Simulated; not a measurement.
# NMR shift of metallic Ti2Pd from a Zeeman field

Wanted: spin susceptibility and spin part of the Knight shift of Ti2Pd, from the response to a Zeeman field.

Main program and level: unnamed code; DFT, PBE, plane-wave PAW, default files (PAW set soft_2), collinear spin, scalar-relativistic.

## (1) Starting point

It takes space group I4/mmm (No. 139, tetragonal). Conventional cell: a = 3.090 Å, b = 3.090 Å, c = 10.054 Å, α = 90.00°, β = 90.00°, γ = 90.00°. Nearest to Pd lie 8 Ti at 2.71 Å. Nearest to Ti lie 4 Pd at 2.71 Å and 4 Ti at 2.84 Å. Farther neighbours are not listed.

The cell is an entry of the Crystallography Open Database; it need not be the form that is stable at ambient conditions.

## (2) Applying a field to the spins

A field acting on the spins alone polarises the electrons at the Fermi level, and through exchange the cores. The spin density that this leaves at a nucleus gives the contact field (2μ₀/3) μB ρ_s, and its ratio to B is the isotropic contact shift K; the spin-dipolar anisotropy is not included. The field, 300 T, is far above laboratory fields so that the moment stands clear of numerical noise; it splits the spins by 35 meV, against a smearing of 100 meV. The net moment comes from states near the Fermi level, so the mesh must be dense.

input.yaml reads:

```yaml
crystal:
  lattice:
    - [-1.545, 1.545, 5.027]
    - [1.545, -1.545, 5.027]
    - [1.545, 1.545, -5.027]
  atoms:
    - { symbol: Pd, position: [0.0, 0.0, 0.0] }
    - { symbol: Ti, position: [0.66, 0.66, 0.0] }
    - { symbol: Ti, position: [0.34, 0.34, 0.0] }
kpoints:
  mp_grid: { grid: [20, 20, 20] }
scf:
  lower_state_search: "off"
  occupations: { method: fermi_dirac, width: 0.1 }
  convergence: { dr2_threshold: 1.0e-10 }
hamiltonian:
  xc: pbe
output:
  efg:
    contact_densities: true
    quadrupole_moments_barn: { Pd: 0.66, Ti: 0.302 }
  forces: false
  dos: { de: 0.02 }
  write_density: true
  write_potential: true
  elf: true
  volumetric_format: npy
magnetization:
  spin_polarized: true
  magnetic_field: 300
```

The run is started by

```console
> dft run input.yaml --threads 4 --pin off --max-ram 8192MiB --backend cpu --events-out ev --progress --plain --runs-dir out
```

Numbers of over 12 decimals in the logs are rounded to 6 here.

What it wrote:

```text
[a pick of lines, long numbers rounded; other set-up, energy and force rows are left out]
Functional definition: PBE
Basis set: ecut = 420 eV, 957 PW (Γ), FFT grids on a1−a2, a2, a1+a3
Symmetry: 16 space group operations
k-points: 641 of 8000
SCF iter   1: F=—  HF=-12004.710264 eV  |F-HF|=—  |Δ(HF+E_count)|=         —  Δρ=3.26e-1 (↑3.26e-1 ↓3.25e-1)  dr2=4.56e2  dr2_m=3.54e-4  M=0.043 μB ∫|m|=0.043 μB  β_m=1.00  ethr=3.10e-3  ⟨swp⟩=3.9  Hψ=118726  notcnv=0
preconditioner: auto → Kerker (q_TF=auto, 2.668 Å⁻¹)  [metal: Δε(μ)=0.003 eV  Ē_g=4.195 eV  σ=0.100 eV  W_gap=0.01  n_scr=12 (ndim 8)  ℏωp=22.7 eV  f_vac=0.000  D(μ)=2.47/eV (n_scr^D=24)]
SCF iter   2: F=—  HF=-11976.779646 eV  |F-HF|=—  |Δ(HF+E_count)|=    2.79e1  Δρ=9.09e-2 (↑9.09e-2 ↓9.05e-2)  dr2=1.52e1  dr2_m=5.57e-5  M=0.046 μB ∫|m|=0.046 μB  β_m=0.30  ethr=3.10e-3  ⟨swp⟩=4.1  Hψ=110154  notcnv=0
SCF iter   3: F=—  HF=-11974.568106 eV  |F-HF|=—  |Δ(HF+E_count)|=    2.21e0  Δρ=4.90e-2 (↑4.90e-2 ↓4.87e-2)  dr2=4.61e0  dr2_m=2.64e-5  M=0.043 μB ∫|m|=0.043 μB  β_m=0.30  ethr=3.10e-3  ⟨swp⟩=2.4  Hψ=78773  notcnv=0  defer=76
SCF iter   4: F=—  HF=-11974.273295 eV  |F-HF|=—  |Δ(HF+E_count)|=   2.95e-1  Δρ=4.70e-2 (↑4.67e-2 ↓4.70e-2)  dr2=7.61e0  dr2_m=1.77e-4  M=0.062 μB ∫|m|=0.063 μB  β_m=1.00  ethr=3.10e-3  ⟨swp⟩=3.1  Hψ=87856  notcnv=0
SCF iter   5: F=—  HF=-11969.201433 eV  |F-HF|=—  |Δ(HF+E_count)|=    5.07e0  Δρ=1.13e-1 (↑1.13e-1 ↓8.25e-2)  dr2=8.63e-1  dr2_m=4.12e0  M=5.627 μB ∫|m|=5.627 μB  ethr=3.10e-3  ⟨swp⟩=2.1  Hψ=65960  notcnv=0
SCF iter   6: F=—  HF=-11972.345100 eV  |F-HF|=—  |Δ(HF+E_count)|=         —  Δρ=5.52e-2 (↑3.77e-2 ↓5.52e-2)  dr2=2.33e-1  dr2_m=9.14e-1  M=2.902 μB ∫|m|=2.918 μB  β_m=0.30  ethr=2.05e-3  ⟨swp⟩=1.8  Hψ=52193  notcnv=0  defer=478
SCF iter   7: F=—  HF=-11972.554131 eV  |F-HF|=—  |Δ(HF+E_count)|=   2.09e-1  Δρ=4.87e-2 (↑4.22e-2 ↓4.87e-2)  dr2=3.71e-2  dr2_m=9.01e-1  M=2.177 μB ∫|m|=2.203 μB  β_m=0.30  ethr=5.56e-4  ⟨swp⟩=2.3  Hψ=54054  notcnv=0  defer=477
SCF iter   8: F=—  HF=-11972.803676 eV  |F-HF|=—  |Δ(HF+E_count)|=   2.50e-1  Δρ=4.32e-2 (↑4.32e-2 ↓4.31e-2)  dr2=2.65e-2  dr2_m=8.16e-1  M=1.559 μB ∫|m|=1.594 μB  β_m=0.30  ethr=8.82e-5  ⟨swp⟩=2.9  Hψ=67946  notcnv=0  defer=476
SCF iter   9: F=—  HF=-11973.029536 eV  |F-HF|=—  |Δ(HF+E_count)|=   2.26e-1  Δρ=3.77e-2 (↑3.77e-2 ↓3.75e-2)  dr2=3.17e-2  dr2_m=6.19e-1  M=1.149 μB ∫|m|=1.187 μB  β_m=0.30  ethr=6.31e-5  ⟨swp⟩=2.0  Hψ=40952  notcnv=0  defer=466
SCF iter  10: F=—  HF=-11973.197215 eV  |F-HF|=—  |Δ(HF+E_count)|=   1.68e-1  Δρ=3.17e-2 (↑3.03e-2 ↓3.17e-2)  dr2=1.58e-2  dr2_m=4.21e-1  M=0.885 μB ∫|m|=0.922 μB  β_m=0.30  ethr=6.31e-5  ⟨swp⟩=2.0  Hψ=53220  notcnv=0  defer=61
[...]
SCF iter  15: F=—  HF=-11973.528566 eV  |F-HF|=—  |Δ(HF+E_count)|=   5.63e-2  Δρ=1.89e-3 (↑1.89e-3 ↓1.76e-3)  dr2=2.52e-4  dr2_m=1.41e-3  M=0.102 μB ∫|m|=0.106 μB  β_m=0.78  ethr=2.27e-7  ⟨swp⟩=3.0  Hψ=79725  notcnv=0
SCF iter  16: F=—  HF=-11973.530200 eV  |F-HF|=—  |Δ(HF+E_count)|=   1.63e-3  Δρ=6.65e-4 (↑4.30e-4 ↓6.65e-4)  dr2=5.03e-4  dr2_m=6.16e-5  M=0.061 μB ∫|m|=0.061 μB  β_m=0.77  ethr=2.27e-7  ⟨swp⟩=2.1  Hψ=71506  notcnv=0
SCF iter  17: F=—  HF=-11973.530142 eV  |F-HF|=—  |Δ(HF+E_count)|=         —  Δρ=6.46e-4 (↑6.35e-4 ↓6.46e-4)  dr2=5.74e-5  dr2_m=1.70e-4  M=0.037 μB ∫|m|=0.037 μB  β_m=0.77  ethr=2.27e-7  ⟨swp⟩=5.2  Hψ=105533  notcnv=0
SCF iter  18: F=—  HF=-11973.530242 eV  |F-HF|=—  |Δ(HF+E_count)|=   1.01e-4  Δρ=3.45e-4 (↑3.45e-4 ↓3.23e-4)  dr2=8.25e-5  dr2_m=3.66e-5  M=0.045 μB ∫|m|=0.045 μB  β_m=0.88  ethr=1.37e-7  ⟨swp⟩=2.0  Hψ=68773  notcnv=0
SCF iter  19: F=—  HF=-11973.530278 eV  |F-HF|=—  |Δ(HF+E_count)|=   3.58e-5  Δρ=2.72e-4 (↑2.38e-4 ↓2.72e-4)  dr2=1.31e-4  dr2_m=6.68e-6  M=0.049 μB ∫|m|=0.049 μB  β_m=0.80  ethr=1.37e-7  ⟨swp⟩=2.0  Hψ=60097  notcnv=0
SCF iter  20: F=—  HF=-11973.530266 eV  |F-HF|=—  |Δ(HF+E_count)|=   1.23e-5  Δρ=2.20e-5 (↑2.20e-5 ↓1.98e-5)  dr2=3.29e-8  dr2_m=1.86e-7  M=0.052 μB ∫|m|=0.052 μB  β_m=0.90  ethr=1.37e-7  ⟨swp⟩=2.0  Hψ=47245  notcnv=0
SCF iter  21: F=—  HF=-11973.530266 eV  |F-HF|=—  |Δ(HF+E_count)|=   7.99e-9  Δρ=5.38e-6 (↑5.38e-6 ↓4.76e-6)  dr2=2.32e-8  dr2_m=4.45e-9  M=0.052 μB ∫|m|=0.052 μB  β_m=0.81  ethr=7.82e-11  ⟨swp⟩=2.2  Hψ=65959  notcnv=0
SCF iter  22: F=—  HF=-11973.530266 eV  |F-HF|=—  |Δ(HF+E_count)|=   3.74e-9  Δρ=1.24e-6 (↑1.06e-6 ↓1.24e-6)  dr2=1.00e-10  dr2_m=5.48e-10  M=0.052 μB ∫|m|=0.052 μB  β_m=0.90  ethr=1.00e-12  ⟨swp⟩=2.0  Hψ=121877  notcnv=0
SCF iter  23: F=-11973.530266 eV  HF=-11973.530266 eV  |F-HF|=9.82e-11  |Δ(HF+E_count)|=   1.91e-9  Δρ=3.97e-7 (↑3.97e-7 ↓3.43e-7)  dr2=3.32e-11  dr2_m=5.57e-11  M=0.052 μB ∫|m|=0.052 μB  β_m=0.95  ethr=1.00e-12  ⟨swp⟩=3.0  Hψ=79677  notcnv=0
SCF iter  24: F=-11973.530266 eV  HF=-11973.530266 eV  |F-HF|=0.00e0  |Δ(HF+E_count)|=  2.07e-10  Δρ=4.80e-8 (↑2.81e-8 ↓4.80e-8)  dr2=5.68e-13  dr2_m=5.57e-13  M=0.052 μB ∫|m|=0.052 μB  ethr=1.00e-12  ⟨swp⟩=1.0  Hψ=91283  notcnv=0
SCF converged after 24 iterations
Magnetization: 0.0524 μB (21.0262 up, 20.9738 down)
Absolute magnetization: 0.0524 μB (∫|ρ↑−ρ↓|, with the PAW one-centre terms)
Per-site moments (μB) at R_I (Å): [(0.0083477, 1.119219), (0.014902, 1.119219), (0.014902, 1.119219)]
Free energy (F): -11973.530266 eV
Fermi energy:    16.200567 eV
--- PAW observables at the nuclei: V_zz in 10²¹ V/m², potentials from the cell's mean, atoms counted from 1 ---
  atom   1  Pd V_zz =    -5.608704   η = 0.0000   by run symmetry: allowed   C_q = -89.5078 MHz
            electrostatic potential = -7250.102373 V   contact ρ = 865695.955087 e/Å³   contact ρ_s (e/Å³): all electrons +0.070013, valence +0.085518
  atom   2  Ti V_zz =    +1.464849   η = 0.0000   by run symmetry: allowed   C_q = +10.6968 MHz
            electrostatic potential = -2534.268749 V   contact ρ = 56790.280032 e/Å³   contact ρ_s (e/Å³): all electrons +0.017688, valence +0.043579
  atom   3  Ti V_zz =    +1.464849   η = 0.0000   by run symmetry: allowed   C_q = +10.6968 MHz
            electrostatic potential = -2534.268749 V   contact ρ = 56790.280032 e/Å³   contact ρ_s (e/Å³): all electrons +0.017688, valence +0.043579
--- Band table (eV; the first three rows and the last of 1282) ---
  k-point 0 ↑: bands = ["-69.1011", "-40.7930", "-40.6833", "-34.8106", "-34.7949", "-34.7949", "-17.2090", "-16.9726", "-16.9726", "-16.8430", "-16.7902", "-16.7902", "9.1579", "11.2267", "11.3738", "12.9315", "12.9315", "13.3060", "13.5962", "14.7375", "17.0307", "17.2663", "17.3880", "17.3880", "18.0004", "18.0004", "18.2056", "18.6312"]
  k-point 1 ↑: bands = ["-69.1009", "-40.7909", "-40.6835", "-34.8105", "-34.7963", "-34.7961", "-17.2070", "-16.9804", "-16.9783", "-16.8365", "-16.7983", "-16.7934", "9.2548", "11.2658", "11.4196", "12.8401", "12.8813", "13.2575", "13.7451", "14.7995", "16.8782", "17.2602", "17.2791", "17.3843", "17.6932", "18.0226", "18.2842", "18.9398"]
  k-point 2 ↑: bands = ["-69.1004", "-40.7846", "-40.6842", "-34.8102", "-34.8002", "-34.7998", "-17.2017", "-16.9983", "-16.9947", "-16.8223", "-16.8213", "-16.8027", "9.5388", "11.3829", "11.5513", "12.6657", "12.7536", "13.1150", "14.0763", "14.9539", "16.4808", "17.0763", "17.2407", "17.3859", "17.5158", "18.0863", "18.1490", "18.9336"]
  k-point 640 ↓: bands = ["-69.0603", "-40.7406", "-40.6391", "-34.7666", "-34.7554", "-34.7554", "-17.0809", "-16.9278", "-16.9278", "-16.8726", "-16.7405", "-16.7405", "10.2348", "11.1511", "11.5069", "11.6168", "12.9316", "12.9316", "13.3668", "15.4927", "16.6005", "16.6480", "16.8055", "16.8055", "17.9769", "18.7966", "19.2263", "19.2647"]
```

It took 2.1 min on 4 threads of Intel Xeon at 2.50GHz (Skylake/Cascade Lake), shared host; peak memory 1.4 GiB; 8 min of CPU time.

The moment is 0.0524 μB a cell, a spin susceptibility of 32.5 × 10⁻⁶ emu per mole of atoms. With 7.769 T for 1 e/Å³:

```csv
site,nucleus,contact shift (ppm),from valence states,rest (mostly cores)
Pd,105Pd,1810,2210,-402
Ti,47Ti,458,1130,-671
```

The split depends on the files: semicore shells that they treat as valence count in the first part.

## (3) Is the response linear?

The shift is a ratio that holds only while the moment grows in step with the field, so the field is doubled.

Changes to input.yaml since step 2:

```diff
@@ -22,9 +22,4 @@
   forces: false
-  dos: { de: 0.02 }
-  write_density: true
-  write_potential: true
-  elf: true
-  volumetric_format: npy
 magnetization:
   spin_polarized: true
-  magnetic_field: 300
+  magnetic_field: 600
```

What it wrote:

```text
[a pick of lines, long numbers rounded; other set-up, energy and force rows are left out]
[...]
Basis set: ecut = 420 eV, 957 PW (Γ), FFT grids on a1+a3, a2+a3, a3
[... 1 set-up line as in the run before ...]
k-points: 641 of 8000
[...]
SCF converged after 22 iterations
Magnetization: 0.1050 μB (21.0525 up, 20.9475 down)
Absolute magnetization: 0.1051 μB (∫|ρ↑−ρ↓|, with the PAW one-centre terms)
Per-site moments (μB) at R_I (Å): [(0.016732, 1.119219), (0.029873, 1.119219), (0.029873, 1.119219)]
Free energy (F): -11973.531631 eV
Fermi energy:    16.200517 eV
[...]
atom   1  Pd V_zz =    -5.615471   η = 0.0000   by run symmetry: allowed   C_q = -89.6158 MHz
[...]
atom   2  Ti V_zz =    +1.460283   η = 0.0000   by run symmetry: allowed   C_q = +10.6635 MHz
[...]
atom   3  Ti V_zz =    +1.460283   η = 0.0000   by run symmetry: allowed   C_q = +10.6635 MHz
[...]
```

The job ended after 88 s (4 threads; peak memory 1.4 GiB).

The moment goes from 0.0524 to 0.105 μB, a factor of 2.00, and the shift of Pd from 1810 to 1820 ppm. The response is linear on all sites, to 3 % of the larger of shift and valence part or 3 ppm; the largest move is +5 ppm, on Pd.

## (4) Other settings

Each row names what differs in the settings from the first run, the PAW files staying the same unless named (PBE, default files (PAW set soft_2), mesh 20×20×20, fermi dirac smearing of 0.1 eV, cutoff 420 eV, 300 T). Shifts in ppm; times on 4 threads of Intel Xeon at 2.50GHz (Skylake/Cascade Lake), shared host.

```csv
run,time,χ_s (10⁻⁶ emu/mol),Pd,Ti
first run,2.1 min,32.5,1810,458
gaussian 0.1 eV,93 s,29.1,1630,458
mesh 10×10×10,19 s,32.5,1920,456
"mesh 19×19×19, volume × 1.040",93 s,35.3,1680,419
```

## (5) Summary of results

| Property | Result |
| --- | --- |
| 105Pd contact shift | 1810 ppm |
| 47Ti contact shift | 458 ppm |
| spin susceptibility | 32.5 × 10⁻⁶ emu per mole of atoms |

The spin part of the Knight shift is 1810 ppm on Pd and 458 ppm on Ti in the first run. For its size, with shifts under 60 ppm counted as 60, Pd moves most with the settings. Another form of smearing at the same width (gaussian) changes the shift of Pd by -10 %; it is narrower in effect than Fermi-Dirac smearing, so mesh noise enters. No row of the table has a finer mesh on this cell, so the value may still hold a sampling error; the coarser mesh 10×10×10 differs by +6 % on Pd. Over the rows of this table on the first cell the shift spans 1630 to 1920 ppm on Pd and 456 to 458 ppm on Ti. On Ti the cores give a negative part that offsets part of the valence part, as is usual where d states carry the induced moment. 1 further run of this session (failed, refused or on trial settings) is not shown. The orbital shift is left out; on d- and f-block metals such as Pd and Ti it can be large.

[Logs are printed without paths, hosts, clocks, repeated set-up lines and the standing remarks that a program may print on its own settings, such as how far it seeks lower states.]

[Hosts, paths, dates, database ids (printed as entryN), source tags and the programs' standing remarks are cut or masked in the printed files.]
